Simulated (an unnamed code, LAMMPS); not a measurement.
**What do other settings change for glassy 44SiO2-56MgO (mol %) (83 atoms)?**

Density of this cell: 2.76 g/cm³. The cell holds 83 atoms: 15 Si, 19 Mg and 49 O. Its edges and angles: a = 10.007 Å, b = 10.007 Å, c = 10.007 Å, α = 90.0°, β = 90.0°, γ = 90.0°. 83 atoms (15 Si, 19 Mg, 49 O) placed at random at 2.56 g/cm³, melted at 4000 K for 10 ps at fixed volume with the Morse and Coulomb pair potential with partial charges (Pedone, Malavasi, Menziani, Cormack and Segre, J. Phys. Chem. B 110, 11780 (2006)). Quenched from 4000 K to 300 K at 30 K/ps and fixed volume, held 10 ps at zero pressure.

Geometry: as built.

Reference run: Kohn-Sham DFT, PBE, PAW (set soft_2), plane waves (unnamed code), cutoff 420 eV, Γ point, fixed occupations.

| Quantity | Value |
| --- | --- |
| r.m.s. force component | 1.457 eV/Å |
| pressure | 5.684 GPa |
| gap (highest filled to lowest empty level) | 3.148 eV |
| SCF cycles | 9 |
| time | 11 min on 4 threads of Arm Neoverse N1, shared host |

**Question.** The same geometry is run again with each of these changes. How far do the results move, and how long does each run take?
- k-mesh 2×2×2
- functional r2SCAN (500 eV)
- cutoff 500 eV
- JTH PAW set (1380 eV)
- dispersion D3(BJ)+ATM
- cutoff 250 eV

Differences are against the plane-wave reference (Kohn-Sham DFT, PBE, PAW (set soft_2), plane waves), whose r.m.s. force component is 1.46 eV/Å. Energies are set beside the reference only for runs with its functional, potentials and electron count. The program adds a Pulay correction for the finite basis to its stress, so pressure follows the cutoff otherwise than in a code without one. Times are for 4 threads of Arm Neoverse N1, shared host. The reference's time includes Bader charges, ELF and grids, which some other runs skip.

```csv
run,"Δ force, r.m.s. (meV/Å)",share of r.m.s. force (%),Δ energy (meV/atom),Δ pressure (GPa),Δ gap (eV),cycles,time,host memory (GiB)
reference,-,-,-,-,-,9,11 min,1.3
k-mesh 2×2×2,5.54,0.38,-1.82,0.02,0.0011,9,6.7 min,6.2
functional r2SCAN (500 eV),133,9.11,-,-4.79,0.610,9,2.8 min,2.6
cutoff 500 eV,0.632,0.0434,-3.01,0.0127,9.0e-4,9,82 s,1.5
JTH PAW set (1380 eV),90.3,6.20,-,-0.965,-0.0074,12,4.6 min,7.2
dispersion D3(BJ)+ATM,5.04,0.346,-,-2.27,0,9,43 s,1.3
cutoff 250 eV,154,10.6,1119,1.44,-0.126,10,30 s,0.75
```

Among the changes of functional, dispersion, potentials or spin set against this reference, functional r2SCAN (500 eV) moves the forces most, by 133 meV/Å r.m.s. (9.1 %). Among numerical settings the force difference runs from 0.63 meV/Å (cutoff 500 eV) to 154 meV/Å (cutoff 250 eV). 

[Logs are printed without paths, hosts, clocks, repeated set-up lines and the standing remarks that a program may print on its own settings, such as how far it seeks lower states.]

[Hosts, paths, dates, database ids (printed as entryN), source tags and the programs' standing remarks are cut or masked in the printed files.]
